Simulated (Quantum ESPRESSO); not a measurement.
**SiC (Moissanite 3C): what a setting does to the phonons**

Wanted: convergence of the phonon frequencies of SiC (Moissanite 3C).

Calculated with Quantum ESPRESSO 7.5; DFT LDA, scalar-relativistic, plane waves, PseudoDojo norm-conserving pseudopotentials.

**What experiment says.**

For SiC, 3C polytype (zincblende) (single crystals from silicon oxide and carbon black reaction at 2800 K, annealed in air), “On melting of silicon carbide under pressure” (2012, arxiv:1210.3244) quotes earlier work: lattice constant a (a of cubic 3C-SiC starting crystals) 4.357 Å [Starting-material characterisation; no method, uncertainty or temperature given].

For SiC, cubic 3C zincblende (literature value), “Insight into the structural, elastic and electronic properties of a new orthorhombic 6O-SiC polytype” (2020, pmc:7200658) quotes earlier work: band gap (indirect gap) 2.4 eV [literature value; measurement temperature and method not stated]; Raman mode (TO) 796 cm⁻¹ at 300 K [natural crystal in rock pores].

“Infrared properties of SiC particles” (1999, arxiv:astro-ph/9903031) quotes from earlier work for SiC, 3C (beta, cubic zinc blende) (literature average; scatter up to 0.2): ε∞ (high-frequency dielectric constant) 6.49 [average of published experimental values; polytype label garbled in the row, 3C inferred …].

For SiC, 3C (zinc blende) (high-purity CVD 3C-SiC wafer, 292 K), “Optical properties of silicon carbide for astrophysical applications I. New laboratory infrared reflectance spectra and optical constants” (2008, arxiv:0803.1210) gives, by FTIR reflectance, classical dispersion analysis: infrared mode (TO at Gamma) about 797.5 cm⁻¹ [TO position from reflectance band and dispersion fit; imperfect surface polish].

**1. The starting structure**

The structure is cubic, space group F-43m (No. 216). The conventional cell has a = 4.358 Å, b = 4.358 Å, c = 4.358 Å, α = 90.00°, β = 90.00°, γ = 90.00°. Nearest to Si lie 4 C at 1.89 Å. Nearest to C lie 4 Si at 1.89 Å. Farther neighbours are not listed.

Coordinates:

```cif
data_structure
_symmetry_space_group_name_H-M 'P 1'
_symmetry_Int_Tables_number 1
_cell_length_a 3.0816
_cell_length_b 3.0816
_cell_length_c 3.0816
_cell_angle_alpha 60.000
_cell_angle_beta 60.000
_cell_angle_gamma 60.000
_cell_volume 20.69
loop_
_atom_site_label
_atom_site_type_symbol
_atom_site_fract_x
_atom_site_fract_y
_atom_site_fract_z
_atom_site_occupancy
Si1 Si 0.00000 0.00000 0.00000 1
C2 C 0.25000 0.25000 0.25000 1
```

**2. A probe with smearing**

A cheap run with smearing and empty bands tells whether the crystal has a gap, which decides between fixed occupations and smearing later on.

Input file probe.in:

```
 &control
    calculation='scf',
    prefix='x',
    outdir='./tmp',
    pseudo_dir='./pseudo',
    tprnfor=.true.,
    tstress=.true.,
    verbosity='high',
 /
 &system
    ibrav=2,
    celldm(1)=8.23542645,
    nat=2,
    ntyp=2,
    ecutwfc=82.0,
    occupations='smearing',
    smearing='gaussian',
    degauss=0.01,
 /
 &electrons
    conv_thr=1.0d-07,
    mixing_beta=0.7,
    electron_maxstep=100,
 /
ATOMIC_SPECIES
 Si     28.0850  Si.upf
 C      12.0110  C.upf
ATOMIC_POSITIONS crystal
 Si     0.000000000   0.000000000   0.000000000
 C      0.250000000   0.250000000   0.250000000
K_POINTS automatic
 8 8 8 0 0 0
```

The run is started by

```console
$ OMP_NUM_THREADS=1 mpirun -n 4 pw.x -nk 4 -in probe.in > probe.out
```

Output:

```text
[banners, grids, parts of the stress and lines that vanish by symmetry left out]
Program PWSCF v.7.5
     bravais-lattice index     =            2
     lattice parameter (alat)  =       8.2354  a.u.
[...]
kinetic-energy cutoff     =      82.0000  Ry
     charge density cutoff     =     328.0000  Ry
     scf convergence threshold =      1.0E-07
[...]
Exchange-correlation= SLA  PW   NOGX NOGC
                           (   1   4   0   0   0   0   0)
[...]
24 Sym. Ops. (no inversion) found
[...]
(     0          1          0      )
                  (     0          0          1      )
[...]
(  0.0000000  1.0000000  0.0000000 )
                  (  0.0000000  0.0000000  1.0000000 )
[...]
(     1          0         -1      )
                  (     0          0         -1      )
[...]
(  0.0000000  1.0000000  0.0000000 )
[...]
(    -1          0          1      )
                  (    -1          0          0      )
[...]
(  0.0000000  0.0000000  1.0000000 )
                  (  0.0000000 -1.0000000  0.0000000 )
[...]
number of k points=    29  Gaussian smearing, width (Ry)=  0.0100
[...]
End of self-consistent calculation
[...]
the Fermi energy is     9.9920 ev
!    total energy              =     -20.63318244 Ry
[...]
convergence has been achieved in   8 iterations
[...]
atom    1 type  1   force =     0.00000000   -0.00000000   -0.00000000
     atom    2 type  2   force =     0.00000000    0.00000000    0.00000000
[...]
Total force =     0.000000     Total SCF correction =     0.000000
[...]
total   stress  (Ry/bohr**3)                   (kbar)     P=      -49.53
[...]
XML data file, charge density, pseudopotentials, collected wavefunctions

   JOB DONE.
```

Wall time 2.8 s (4 MPI ranks of AMD EPYC 7B13 (Zen 3), shared host); 10 s of CPU time.

This step gave:

- volume per atom: 10.35 Å³
- pressure: -4.953 GPa
- gap on the k-mesh: 1.328 eV

A gap of 1.3 eV opens on this mesh, so the crystal is taken as an insulator; the start stands at -5.0 GPa.

**3. Relaxation**

The relaxation runs at a cutoff a fifth above that of the response, since stress converges more slowly with the basis than frequencies do. Forces and stress are brought to rest with tight thresholds.

Input file relax.in:

```
 &control
    calculation='vc-relax',
    prefix='x',
    outdir='./tmp',
    pseudo_dir='./pseudo',
    tprnfor=.true.,
    tstress=.true.,
    forc_conv_thr=2.0d-05,
    etot_conv_thr=1.0d-07,
    nstep=40,
 /
 &system
    ibrav=2,
    celldm(1)=8.23542645,
    nat=2,
    ntyp=2,
    ecutwfc=98,
    occupations='fixed',
    nbnd=6,
 /
 &electrons
    conv_thr=1.0d-11,
    mixing_beta=0.7,
    electron_maxstep=100,
 /
 &ions
 /
 &cell
    press_conv_thr=0.2,
 /
ATOMIC_SPECIES
 Si     28.0850  Si.upf
 C      12.0110  C.upf
ATOMIC_POSITIONS crystal
 Si     0.000000000   0.000000000   0.000000000
 C      0.250000000   0.250000000   0.250000000
K_POINTS automatic
 10 10 10 0 0 0
```

The run is started by

```console
$ OMP_NUM_THREADS=1 mpirun -n 4 pw.x -nk 4 -in relax.in > relax.out
```

Output:

```text
[banners, grids, parts of the stress and lines that vanish by symmetry left out]
[banner, memory and clock lines left out]
Program PWSCF v.7.5

[...]
kinetic-energy cutoff     =      98.0000  Ry
     charge density cutoff     =     392.0000  Ry
     scf convergence threshold =      1.0E-11
[...]
energy convergence thresh.=      1.0E-07
     force convergence thresh. =      2.0E-05
     press convergence thresh. =      2.0E-01
     Exchange-correlation= SLA  PW   NOGX NOGC
                           (   1   4   0   0   0   0   0)
[...]
24 Sym. Ops. (no inversion) found
[...]
number of k points=    47
[...]
End of self-consistent calculation
[...]
highest occupied, lowest unoccupied level (ev):     9.2524   10.5812
!    total energy              =     -20.63330537 Ry
[...]
convergence has been achieved in  16 iterations
[...]
atom    1 type  1   force =     0.00000000    0.00000000    0.00000000
     atom    2 type  2   force =     0.00000000    0.00000000   -0.00000000
     Total force =     0.000000     Total SCF correction =     0.000000
[...]
total   stress  (Ry/bohr**3)                   (kbar)     P=      -48.93
[...]
number of bfgs steps    =   0
[...]
CELL_PARAMETERS (alat=  8.23542645)
[...]
ATOMIC_POSITIONS (crystal)
Si               0.0000000000        0.0000000000        0.0000000000
C                0.2500000000        0.2500000000        0.2500000000
[...]
New effective cutoffs (rho, wfc):  397.75   99.64
[...]
End of self-consistent calculation
[...]
highest occupied, lowest unoccupied level (ev):     9.5684   10.8769
!    total energy              =     -20.63382119 Ry
[...]
convergence has been achieved in  10 iterations
[...]
atom    1 type  1   force =     0.00000000    0.00000000    0.00000000
     atom    2 type  2   force =     0.00000000    0.00000000    0.00000000
     Total force =     0.000000     Total SCF correction =     0.000000
[...]
total   stress  (Ry/bohr**3)                   (kbar)     P=        6.12
[...]
number of bfgs steps    =   1
[...]
CELL_PARAMETERS (alat=  8.23542645)
[...]
ATOMIC_POSITIONS (crystal)
Si               0.0000000000        0.0000000000        0.0000000000
C                0.2500000000        0.2500000000        0.2500000000
[...]
New effective cutoffs (rho, wfc):  397.02   99.46
[...]
End of self-consistent calculation
[...]
highest occupied, lowest unoccupied level (ev):     9.5334   10.8441
!    total energy              =     -20.63382872 Ry
[...]
convergence has been achieved in  10 iterations
[...]
atom    1 type  1   force =    -0.00000000   -0.00000000    0.00000000
     atom    2 type  2   force =     0.00000000    0.00000000    0.00000000
     Total force =     0.000000     Total SCF correction =     0.000000
[...]
total   stress  (Ry/bohr**3)                   (kbar)     P=       -0.20
[...]
number of bfgs steps    =   2
[...]
small trust_radius: resetting bfgs history
[...]
CELL_PARAMETERS (alat=  8.23542645)
[...]
ATOMIC_POSITIONS (crystal)
Si               0.0000000000       -0.0000000000       -0.0000000000
C                0.2500000000        0.2500000000        0.2500000000
[...]
New effective cutoffs (rho, wfc):  397.05   99.47
[...]
End of self-consistent calculation
[...]
highest occupied, lowest unoccupied level (ev):     9.5347   10.8453
!    total energy              =     -20.63382873 Ry
[...]
convergence has been achieved in   7 iterations
[...]
atom    1 type  1   force =    -0.00000000    0.00000000   -0.00000000
     atom    2 type  2   force =     0.00000000   -0.00000000    0.00000000
     Total force =     0.000000     Total SCF correction =     0.000000
[...]
total   stress  (Ry/bohr**3)                   (kbar)     P=        0.03
[...]
bfgs converged in   4 scf cycles and   3 bfgs steps
[...]
End of BFGS Geometry Optimization
     Final enthalpy           =     -20.6338287306 Ry
     File ./tmp/x.bfgs deleted, as requested
[...]
CELL_PARAMETERS (alat=  8.23542645)
[...]
ATOMIC_POSITIONS (crystal)
Si               0.0000000000       -0.0000000000       -0.0000000000
C                0.2500000000        0.2500000000        0.2500000000
[...]
Final scf calculation at the relaxed structure.
[...]
kinetic-energy cutoff     =      98.0000  Ry
     charge density cutoff     =     392.0000  Ry
     scf convergence threshold =      1.0E-13
[...]
press convergence thresh. =      2.0E-01
     Exchange-correlation= SLA  PW   NOGX NOGC
                           (   1   4   0   0   0   0   0)
[...]
24 Sym. Ops. (no inversion) found
[...]
number of k points=    47
[...]
c_bands:  1 eigenvalues not converged
     c_bands:  1 eigenvalues not converged
     c_bands:  1 eigenvalues not converged
[...]
End of self-consistent calculation
[...]
highest occupied, lowest unoccupied level (ev):     9.5347   10.8453
!    total energy              =     -20.63382830 Ry
[...]
convergence has been achieved in  16 iterations
[...]
atom    1 type  1   force =     0.00000000    0.00000000    0.00000000
     atom    2 type  2   force =     0.00000000    0.00000000   -0.00000000
     Total force =     0.000000     Total SCF correction =     0.000000
[...]
total   stress  (Ry/bohr**3)                   (kbar)     P=        0.04
[...]
XML data file, charge density, pseudopotentials, collected wavefunctions
```

The job ended after 17 s (4 MPI ranks).

Step by step:

| step | energy less that of the first step (eV) | largest force (eV/Å) | pressure (GPa) | volume (Å³) |
| --- | --- | --- | --- | --- |
| 1 | 0.0000 | 0.0000 | -4.89 | 20.69 |
| 2 | -0.0070 | 0.0000 | 0.61 | 20.18 |
| 3 | -0.0071 | 0.0000 | -0.02 | 20.24 |
| 4 | -0.0071 | 0.0000 | 0.00 | 20.23 |
| 5 | -0.0071 | 0.0000 | 0.00 | 20.23 |

| conventional cell, symmetrised | before | after | change |
| --- | --- | --- | --- |
| a (Å) | 4.358 | 4.326 | -0.7 % |
| b (Å) | 4.358 | 4.326 | -0.7 % |
| c (Å) | 4.358 | 4.326 | -0.7 % |
| volume (Å³/atom) | 10.35 | 10.12 | -2.2 % |

The relaxed structure:

```xyz
2
Lattice="-2.1628 0.0000 2.1628 0.0000 2.1628 2.1628 -2.1628 2.1628 0.0000" Properties=species:S:1:pos:R:3 pbc="T T T"
Si    0.0000    0.0000    0.0000
C    -1.0814    1.0814    1.0814
```

The last row of the table of steps is pw.x's closing run on a basis chosen anew for the final cell, so its energy can jump.

Read from the output:

* volume per atom: 10.12 Å³
* pressure: 0.004 GPa
* gap on the k-mesh: 1.311 eV

The volume changes by -2.2 % from the cell with which this run began.

**4. Self-consistent run for the response**

The response is built on this ground state, so it is converged far tighter than an energy would need. With a gap, occupations are fixed, which also allows the response to an electric field.

Input file scf.in:

```
 &control
    calculation='scf',
    prefix='x',
    outdir='./tmp',
    pseudo_dir='./pseudo',
    tprnfor=.true.,
    tstress=.true.,
 /
 &system
    ibrav=2,
    celldm(1)=8.17417412,
    nat=2,
    ntyp=2,
    ecutwfc=82.0,
    occupations='fixed',
    nbnd=6,
 /
 &electrons
    conv_thr=1.0d-12,
    mixing_beta=0.7,
    electron_maxstep=100,
 /
ATOMIC_SPECIES
 Si     28.0850  Si.upf
 C      12.0110  C.upf
ATOMIC_POSITIONS crystal
 Si     0.000000000   0.000000000   0.000000000
 C      0.250000000   0.250000000   0.250000000
K_POINTS automatic
 12 12 12 0 0 0
```

The run is started by

```console
$ OMP_NUM_THREADS=1 mpirun -n 4 pw.x -nk 4 -in scf.in > scf.out
```

Output:

```text
[banners, grids, parts of the stress and lines that vanish by symmetry left out]
[banner, memory and clock lines left out]
Program PWSCF v.7.5

[...]
kinetic-energy cutoff     =      82.0000  Ry
     charge density cutoff     =     328.0000  Ry
     scf convergence threshold =      1.0E-12
[...]
Exchange-correlation= SLA  PW   NOGX NOGC
                           (   1   4   0   0   0   0   0)
[...]
24 Sym. Ops. (no inversion) found
[...]
number of k points=    72
[...]
c_bands:  1 eigenvalues not converged
[...]
End of self-consistent calculation
[...]
highest occupied, lowest unoccupied level (ev):     9.5347   10.8453
!    total energy              =     -20.63379391 Ry
[...]
convergence has been achieved in  17 iterations
[...]
atom    1 type  1   force =     0.00000000    0.00000000    0.00000000
     atom    2 type  2   force =     0.00000000    0.00000000    0.00000000
     Total force =     0.000000     Total SCF correction =     0.000000
[...]
total   stress  (Ry/bohr**3)                   (kbar)     P=       -0.70
[...]
XML data file, charge density, pseudopotentials, collected wavefunctions
```

Wall time 6.3 s (4 MPI ranks).

Read from the output:

| Item | Value |
| --- | --- |
| pressure | -0.07000 GPa |

The cell stands at -0.070 GPa, close enough for phonons.

(Continued in part 2 of 4.)

[Host names and launcher messages were left out of these logs when they were recorded.]

[Logs are printed without paths, hosts, clocks, repeated set-up lines and the standing remarks that a program may print on its own settings, such as how far it seeks lower states.]

[Hosts, paths, dates, database ids (printed as entryN), source tags and the programs' standing remarks are cut or masked in the printed files.]
